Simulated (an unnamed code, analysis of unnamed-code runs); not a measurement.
**V_O (F centre) in Li2O (Fm-3m), charge +1**

Wanted: the geometry of V_O (F centre) at charge +1 in Li2O (Fm-3m), and the states that it brings. We take a cell of 96 host atoms with 1 O taken out.

Calculated with the unnamed code; plane-wave PAW DFT, PBEsol; relaxation and single points of a defect supercell at fixed charge in a uniform background.

## 1. Starting point

The cell holds 95 atoms: 64 Li and 31 O. Cell: a = 9.160 Å, b = 9.160 Å, c = 9.160 Å, α = 90.0°, β = 90.0°, γ = 90.0°. It derives from Li2O (space group Fm-3m). Nearest the centre at fractional (0.500, 0.500, 0.500): Li4 at 1.98 Å, Li20 at 1.98 Å, Li31 at 1.98 Å, Li54 at 1.98 Å, Li39 at 1.98 Å, Li62 at 1.98 Å, Li73 at 1.98 Å, Li89 at 1.98 Å. The cell carries charge +1.

Known beforehand: the electronic dielectric constant, 2.93, and the static one, 6.74, computed on the host (DFPT, PBEsol, on the LDA cell), and a cell off the functional's own equilibrium shifts the ionic part.

The cell's shortest repeat is 9.2 Å.

Spin is on, and the cell's moment is fixed at 1 μB.

## 2. Relaxation, PBEsol

Each atom starts 0.05 Å or so off its site in a random direction: a symmetric start keeps its symmetry, and would miss off-centre moves and Jahn–Teller distortions. Forces are taken at the zone centre alone. The cell holds 1 electron fewer than the neutral one, with a uniform background that keeps it neutral on the whole. The electron count is odd, so at least one spin is unpaired; this run locks the moment at 1 μB.

qp1_M1.relax_smeared/input.yaml

```yaml
crystal:
  lattice:
    - [4.5798872, 0.0, 0.0]
    - [0.0, 4.5798872, 0.0]
    - [0.0, 0.0, 4.5798872]
  atoms:
    - { symbol: Li, position: [0.25, 0.25, 0.75] }
    - { symbol: Li, position: [0.25, 0.75, 0.25] }
    - { symbol: Li, position: [0.75, 0.25, 0.25] }
    - { symbol: Li, position: [0.75, 0.75, 0.75] }
    - { symbol: Li, position: [0.25, 0.25, 0.25] }
    - { symbol: Li, position: [0.25, 0.75, 0.75] }
    - { symbol: Li, position: [0.75, 0.25, 0.75] }
    - { symbol: Li, position: [0.75, 0.75, 0.25] }
    - { symbol: O, position: [0.0, 0.0, 0.0] }
    - { symbol: O, position: [0.0, 0.5, 0.5] }
    - { symbol: O, position: [0.5, 0.0, 0.5] }
    - { symbol: O, position: [0.5, 0.5, 0.0] }
  supercell: [2, 2, 2]
  defects: [{ vacancy: 92 }]
total_charge: 1
basis:
  ecutwfc: 420
  xc_grid: 2
hamiltonian:
  xc: pbesol
kpoints:
  mp_grid: { grid: [1, 1, 1] }
magnetization:
  spin_polarized: true
  initial_magnetization: 1
  spin_locking: { lock_magnetization: hard }
scf:
  occupations: { method: fermi_dirac, width: 0.01 }
  max_iter: 100
output:
  forces: true
  charged_corrections: { epsilon: 2.93, static_epsilon: 6.74 }
relax:
  f_tol: 0.01
  max_steps: 80
  random_displacement: { amplitude: 0.05, seed: 7 }
checkpoint:
  write: "../qp1_M1.relax_smeared.run"
  compress: false
  write_wavefunctions: true
  write_every: 100000
```

On the command line:

```console
$ dft run input.yaml --threads 4 --pin off --max-ram 7536MiB --backend cpu --events-out ev --progress --plain --runs-dir out
```

Numbers of over 12 decimals in the logs are rounded to 6 here.

The log of the run:

```text
[... repeated set-up lines and file paths are left out, and long positions are rounded to six places ...]
Engine: dft, aarch64-unknown-linux-gnu
Pseudopotentials: kind: paw
Pseudopotential: Li, paw, valence charge 3, recommended cutoff 420 eV (normal), Li.paw
Pseudopotential: O, paw, valence charge 6, recommended cutoff 420 eV (normal), O.paw
Functional definition: PBEsol
  exchange = pbesol_x
  correlation = pbesol_c
Crystal: 95 atoms, lattice volume = 768.519 Å³
Basis set: ecut = 420 eV, 15155 PW (Γ), exchange–correlation on 128×128×128 points (8 copies of the dense FFT grid, shifted against one another)
Bands: 284, of which v1, the nominal top of the filled ones, is band 189 counted from 1 (188 counted from 0)
Symmetry: 1 space group operations
k-points: 1
Non-local potential: Li, projectors of the file, l = 0: 3, l = 1: 2, l = 2: 1
Non-local potential: O, projectors of the file, l = 0: 2, l = 1: 2, l = 2: 1
PAW form: soft (Blöchl's): semilocal exchange-correlation on the pseudo side does not see the compensation charge
PAW frozen core: O, regenerated for the run's functional, and the local potential with it (the file was generated under x = pbe(κ = 0.804, μ = 0.219515), c = pbe(β = 0.066725))
PAW one-centre angular grid: Li, 110 points (default); XC on 64 Gauss nodes
PAW one-centre angular grid: O, 110 points (default); XC on 64 Gauss nodes
Initial density: superposition of atomic densities (chi_scale 0.1, normalization cell, long waves kept (reshape's long-wave potential 0.42 eV rms))
Starting moments: Σ|m| = 1 μB on 95 of 95 sites
Initial wavefunctions: pseudopotential atomic-orbital guess
Functional: x = pbesol(κ = 0.804, μ = 0.123457), c = pbesol(β = 0.046)
SCF iter   1: F=—  HF=-30475.856659 eV  |F-HF|=—  |Δ(HF+E_count)|=         —  Δρ=2.51e-2 (↑2.30e-2 ↓2.51e-2)  dr2=1.23e1  dr2_m=7.10e-2  M=1.000 μB ∫|m|=1.014 μB  β_m=0.30  ethr=3.10e-3  ⟨swp⟩=5.0  Hψ=2210  notcnv=0  defer=116
preconditioner: auto → Resta (q_TF=auto, 2.423 Å⁻¹)  ε∞=3.0  [insulator: Δε(μ)=1.104 eV  Ē_g=14.999 eV  σ=0.010 eV  W_gap=1.00  n_scr=178 (ndim 8)  ℏωp=21.1 eV  f_vac=0.000  D(μ)=0.00/eV (n_scr^D=0)  ε∞_Penn≈3.0]
spin=Collinear: Resta preconditioning applied to the charge; magnetization (m = ρ↑ − ρ↓) channel mixes plain (no charge-response kernel on spin).
SCF iter   2: F=—  HF=-30474.787658 eV  |F-HF|=—  |Δ(HF+E_count)|=    1.07e0  Δρ=1.86e-2 (↑1.71e-2 ↓1.86e-2)  dr2=7.33e0  dr2_m=3.89e-2  M=1.000 μB ∫|m|=1.016 μB  β_m=0.65  ethr=3.10e-3  ⟨swp⟩=2.0  Hψ=660  notcnv=0  defer=143
SCF iter   3: F=—  HF=-30475.187697 eV  |F-HF|=—  |Δ(HF+E_count)|=   4.00e-1  Δρ=4.54e-3 (↑4.54e-3 ↓4.44e-3)  dr2=4.44e-1  dr2_m=2.79e-4  M=1.000 μB ∫|m|=1.031 μB  β_m=0.55  ethr=1.94e-3  ⟨swp⟩=2.0  Hψ=589  notcnv=0  defer=175
SCF iter   4: F=—  HF=-30475.105731 eV  |F-HF|=—  |Δ(HF+E_count)|=   8.20e-2  Δρ=1.28e-3 (↑1.21e-3 ↓1.28e-3)  dr2=3.14e-2  dr2_m=2.36e-4  M=1.000 μB ∫|m|=1.030 μB  β_m=0.77  ethr=1.18e-4  ⟨swp⟩=2.0  Hψ=776  notcnv=0  defer=177
SCF iter   5: F=—  HF=-30475.141681 eV  |F-HF|=—  |Δ(HF+E_count)|=   3.59e-2  Δρ=5.23e-4 (↑5.09e-4 ↓5.23e-4)  dr2=6.04e-3  dr2_m=4.16e-6  M=1.000 μB ∫|m|=1.027 μB  β_m=0.79  ethr=8.32e-6  ⟨swp⟩=3.0  Hψ=663  notcnv=0  defer=177
SCF iter   6: F=—  HF=-30475.142415 eV  |F-HF|=—  |Δ(HF+E_count)|=   7.35e-4  Δρ=4.09e-4 (↑4.09e-4 ↓4.09e-4)  dr2=4.03e-3  dr2_m=9.95e-7  M=1.000 μB ∫|m|=1.026 μB  β_m=0.63  ethr=1.60e-6  ⟨swp⟩=2.0  Hψ=654  notcnv=0  defer=177
SCF iter   7: F=—  HF=-30475.141849 eV  |F-HF|=—  |Δ(HF+E_count)|=   5.66e-4  Δρ=1.58e-4 (↑1.58e-4 ↓1.57e-4)  dr2=5.96e-4  dr2_m=2.07e-7  M=1.000 μB ∫|m|=1.026 μB  β_m=0.81  ethr=1.07e-6  ⟨swp⟩=2.0  Hψ=577  notcnv=0  defer=177
SCF iter   8: F=—  HF=-30475.142847 eV  |F-HF|=—  |Δ(HF+E_count)|=   9.98e-4  Δρ=3.95e-5 (↑3.90e-5 ↓3.95e-5)  dr2=3.85e-5  dr2_m=2.00e-8  M=1.000 μB ∫|m|=1.026 μB  β_m=0.67  ethr=1.58e-7  ⟨swp⟩=2.0  Hψ=712  notcnv=0  defer=177
SCF iter   9: F=-30475.142844 eV  HF=-30475.142843 eV  |F-HF|=3.14e-7  |Δ(HF+E_count)|=   3.65e-6  Δρ=4.94e-6 (↑4.88e-6 ↓4.94e-6)  dr2=6.82e-7  dr2_m=5.37e-9  M=1.000 μB ∫|m|=1.026 μB  ethr=6.63e-10  ⟨swp⟩=1.5  Hψ=1217  notcnv=0
SCF 1 converged in 9 iterations: F = -30475.142844 eV  dr2 = 6.82e-7
  greatest PAW one-centre occupation: 1.000 electrons in one spin orbital (limit 2), on the Li atom at site 6 (counted from 0), in its partial waves of l = 0
relax step   1: F+E_penalty+E_count = -30475.14284355 eV  Δ(F+E_penalty+E_count) = +0.000e0 eV  max|allowed force component| = 1.028e0 eV/Å  Δτ_max = 0.0000 Å  (9 SCF iters, dr2 threshold 2.50e-6 eV, accepted)
[... the SCF cycles and remarks between the steps are left out from here to the last step ...]
relax step   2: F+E_penalty+E_count = -30476.32321226 eV  Δ(F+E_penalty+E_count) = -1.180e0 eV  max|allowed force component| = 5.146e-1 eV/Å  Δτ_max = 0.1176 Å  (6 SCF iters, dr2 threshold 6.60e-5 eV, accepted)
relax step   3: F+E_penalty+E_count = -30476.75623360 eV  Δ(F+E_penalty+E_count) = -4.330e-1 eV  max|allowed force component| = 2.889e-2 eV/Å  Δτ_max = 0.0917 Å  (7 SCF iters, dr2 threshold 1.66e-5 eV, accepted)
SCF iter   1: F=—  HF=-30476.756728 eV  |F-HF|=—  |Δ(HF+E_count)|=         —  Δρ=2.20e-4 (↑1.98e-4 ↓2.20e-4)  dr2=7.80e-4  dr2_m=3.82e-6  M=1.000 μB ∫|m|=1.023 μB  β_m=0.30  ethr=3.73e-6  ⟨swp⟩=5.5  Hψ=1434  notcnv=0  defer=180
SCF iter   2: F=—  HF=-30476.756729 eV  |F-HF|=—  |Δ(HF+E_count)|=   1.36e-6  Δρ=1.55e-4 (↑1.38e-4 ↓1.55e-4)  dr2=3.74e-4  dr2_m=1.98e-6  M=1.000 μB ∫|m|=1.023 μB  β_m=0.61  ethr=2.07e-7  ⟨swp⟩=1.0  Hψ=654  notcnv=0  defer=180
SCF iter   3: F=—  HF=-30476.756783 eV  |F-HF|=—  |Δ(HF+E_count)|=   5.43e-5  Δρ=4.26e-5 (↑4.08e-5 ↓4.26e-5)  dr2=4.63e-5  dr2_m=3.63e-8  M=1.000 μB ∫|m|=1.023 μB  β_m=0.55  ethr=9.93e-8  ⟨swp⟩=2.0  Hψ=671  notcnv=0  defer=180
SCF iter   4: F=—  HF=-30476.757793 eV  |F-HF|=—  |Δ(HF+E_count)|=   1.01e-3  Δρ=7.73e-6 (↑7.36e-6 ↓7.73e-6)  dr2=1.27e-6  dr2_m=1.03e-8  M=1.000 μB ∫|m|=1.023 μB  β_m=0.78  ethr=1.23e-8  ⟨swp⟩=2.0  Hψ=637  notcnv=0  defer=180
SCF iter   5: F=—  HF=-30476.757794 eV  |F-HF|=—  |Δ(HF+E_count)|=   5.42e-7  Δρ=3.31e-6 (↑3.28e-6 ↓3.31e-6)  dr2=2.49e-7  dr2_m=7.11e-10  M=1.000 μB ∫|m|=1.023 μB  β_m=0.67  ethr=3.37e-10  ⟨swp⟩=2.0  Hψ=759  notcnv=0  defer=180
SCF iter   6: F=-30476.757794 eV  HF=-30476.757794 eV  |F-HF|=7.08e-9  |Δ(HF+E_count)|=   2.27e-8  Δρ=1.16e-6 (↑1.10e-6 ↓1.16e-6)  dr2=2.74e-8  dr2_m=2.09e-10  M=1.000 μB ∫|m|=1.023 μB  ethr=2.65e-11  ⟨swp⟩=3.0  Hψ=1198  notcnv=0
SCF 4 converged in 6 iterations: F = -30476.757794 eV  dr2 = 2.74e-8
relax step   4: F+E_penalty+E_count = -30476.75779355 eV  Δ(F+E_penalty+E_count) = -1.560e-3 eV  max|allowed force component| = 8.744e-4 eV/Å  Δτ_max = 0.0091 Å  (6 SCF iters, accepted)
NSCF: frozen V_eff on 1 k-points
the search or the solves at the SCF's close seem to have found levels that the self-consistency loop had missed (the run counts 4). By its estimate they hold under 1e-12 electrons; where the run keeps them, the occupations were computed again with them
SCF converged after 6 iterations
Stability checked in part: among states of this total moment the steps that led to this state did not find it unstable. No probe was made; neither looks for a lower state of another moment (fixed_total_moment; see scf.lower_state_search)
Magnetization: 1.0000 μB (189.0000 up, 188.0000 down)
Absolute magnetization: 1.0235 μB (∫|ρ↑−ρ↓|, with the PAW one-centre terms)
Spin contamination: 0.0023 ħ² per cell (⟨S²⟩ above its minimum at these occupations)
Per-site moments (μB) at R_I (Å): [(0.00029652, 0.817155), (0.000296631, 0.817116), (0.000296424, 0.817132), [... 92 left out ...]
Free energy (F): -30476.757794 eV
Harris-Foulkes:  -30476.757794 eV  (|F-HF|=7.08e-9)
Internal energy: -30476.757794 eV  (E = F + TS)
E sigma→0 (E₀):  -30476.757794 eV
Fermi energy:    5.304162 (↑ 6.224460, ↓ 4.446729) eV
--- Per-component energies (eV) ---
  E_band       = -5454.675062
  E_kinetic    = 6933.257792
  E_local      = -18139.324220  (includes V_loc(G=0)·N_el)
  E_nonlocal   = -611.104245
  E_hartree    = 6039.592872
  E_xc         = -2998.677897
  E_vxc        = -3861.456017  (∫ρ·V_xc dr)
  E_paw        = -5980.051797  (= ΣΔE_a)
  E_vpaw       = -1855.324931  (= ΣTr[D̂ρ^β])
  E_aug_tail   = 0.079424  (compensation charges beyond the density's cutoff)
  E_ewald      = -15721.623648
  E_core_change = 1.093925  (= ΣΔE_core)
  E_smearing   = -0.000000  (= −TS)
  E_closure    = 0.000000  (closes the sum)
  E_deformation_potential = 17.645899  (in the stress; not in F)
  Σ components = -30476.757794   (vs F -30476.757794, Δ=0.00e0)
--- Forces (eV/Å), atoms counted from 1 ---
  atom   1  Li    -0.00021720    -0.00011615     0.00007957
  atom   2  Li    -0.00018842    -0.00022808    -0.00023334
  [... 1 atom left out ...]
  atom   4  Li     0.00073508     0.00030468     0.00055726
  [... 15 atoms left out ...]
  atom  20  Li     0.00041545     0.00024674    -0.00030040
  [... 10 atoms left out ...]
  atom  31  Li     0.00078383    -0.00087464     0.00080740
  [... 7 atoms left out ...]
  atom  39  Li     0.00035227    -0.00045378    -0.00005822
  [... 7 atoms left out ...]
  atom  47  O      0.00008538     0.00007750    -0.00016183
  [... 6 atoms left out ...]
  atom  54  Li    -0.00066424     0.00055257     0.00070462
  [... 3 atoms left out ...]
  atom  58  O      0.00001265    -0.00031714    -0.00057714
  [... 3 atoms left out ...]
  atom  62  Li    -0.00069358     0.00067798    -0.00086940
  [... 10 atoms left out ...]
  atom  73  Li    -0.00021901    -0.00053458    -0.00007297
  [... 15 atoms left out ...]
  atom  89  Li    -0.00041879    -0.00041160    -0.00068574
  [... 6 atoms left out ...]
  max |Σ_I F_I| component: 2.49e-5 eV/Å
--- Charged-cell corrections in eV (Makov–Payne, q = +1.000 e, ε = 6.740) ---
  F (periodic)     = -30476.757794  (uncorrected; the corrections below are reported, never added to it)
  E_corr1          = +0.330889  (monopole, q²α_M/2εL)
  F Makov-Payne    = -30476.426905  (F + E_corr1; no measured alignment; for a localised charge, not one spread in a band: unchecked)
  no potential alignment in this run, which stands beside a crystal: run the host's input off dft write-host-input, and read the two finished runs by dft place-levels (neither reads a slab, a wire or a sheet, whose cell leaves a vacuum)
--- Band table (eV) ---
  k-point 0 ↑: bands = ["-39.5036", "-39.4668", "-39.4665", "-39.4663", [... 276 left out ...] "16.4316", "16.4647", "16.4647", "16.4648"]
  k-point 0 ↓: bands = ["-39.4796", "-39.4428", "-39.4425", "-39.4423", [... 276 left out ...] "16.4490", "16.4683", "16.4683", "16.4741"]
--- Relaxed structure (4 steps of the walk, 4 accepted, 0 SCFs on fresh bases) ---
  F+E_penalty+E_count = -30476.75779355 eV   max|allowed force component| = 8.744e-4 eV/Å
  atoms:
    - { symbol: Li, position: [0.125066, 0.124358, 0.374666] }
    - { symbol: Li, position: [0.125068, 0.374428, 0.124601] }
    [... 1 atom left out ...]
    - { symbol: Li, position: [0.364518, 0.363822, 0.364054] }
    [... 15 atoms left out ...]
    - { symbol: Li, position: [0.364540, 0.363816, 0.635859] }
    [... 10 atoms left out ...]
    - { symbol: Li, position: [0.364490, 0.635643, 0.364027] }
    [... 7 atoms left out ...]
    - { symbol: Li, position: [0.364530, 0.635618, 0.635840] }
    [... 7 atoms left out ...]
    - { symbol: O, position: [0.251385, 0.499716, 0.749004] }
    [... 6 atoms left out ...]
    - { symbol: Li, position: [0.636336, 0.363794, 0.364061] }
    [... 3 atoms left out ...]
    - { symbol: O, position: [0.500421, 0.250672, 0.250931] }
    [... 3 atoms left out ...]
    - { symbol: Li, position: [0.636352, 0.363789, 0.635888] }
    [... 10 atoms left out ...]
    - { symbol: Li, position: [0.636301, 0.635602, 0.364094] }
    [... 15 atoms left out ...]
    - { symbol: Li, position: [0.636337, 0.635609, 0.635895] }
    [... 6 atoms left out ...]
```

Elapsed: 45 s, on 4 threads of Arm Neoverse V1, shared host; peak memory 1.5 GiB; 2.9 min of CPU time.

The steps of the relaxation:

| step | energy less that of the first step (eV) | largest force component (eV/Å) |
| --- | --- | --- |
| 1 | 0.0000 | 1.0279 |
| 2 | -1.1804 | 0.5146 |
| 3 | -1.6134 | 0.0289 |
| 4 | -1.6149 | 0.0009 |

The atoms that moved most (Å, from the sites as typed, ahead of the random displacement, the mean shift of all atoms taken out):

| atom | dx | dy | dz | length |
| --- | --- | --- | --- | --- |
| Li31 | -0.100 | 0.100 | -0.100 | 0.173 |
| Li62 | 0.100 | -0.100 | 0.100 | 0.173 |
| Li54 | 0.100 | -0.100 | -0.100 | 0.173 |
| Li89 | 0.100 | 0.100 | 0.100 | 0.173 |
| Li4 | -0.100 | -0.100 | -0.100 | 0.173 |
| Li20 | -0.100 | -0.100 | 0.100 | 0.173 |
| Li39 | -0.100 | 0.100 | 0.100 | 0.173 |
| Li73 | 0.100 | 0.100 | -0.100 | 0.173 |

The largest force component ends at 0.0009 eV/Å, within the tolerance of 0.01 eV/Å. The energy fell by 1.61 eV, counted from the randomly displaced start.

The atoms nearest to the centre after the run:

| atom | distance (Å) |
| --- | --- |
| Li39 | 2.152 |
| Li31 | 2.153 |
| Li20 | 2.155 |
| Li4 | 2.156 |
| Li73 | 2.157 |
| Li89 | 2.157 |
| Li62 | 2.160 |
| Li54 | 2.160 |

(Part 1 of 2 ends here.)

[Logs are printed without paths, hosts, clocks, repeated set-up lines and the standing remarks that a program may print on its own settings, such as how far it seeks lower states.]

[Hosts, paths, dates, database ids (printed as entryN), source tags and the programs' standing remarks are cut or masked in the printed files.]

[A defect's name tells the site on which it was built; relaxed atoms can leave that site.]

[For some hosts the program warned that the k-mesh of the response run may be too coarse for force constants and the static dielectric constant; such warnings are not shown here.]
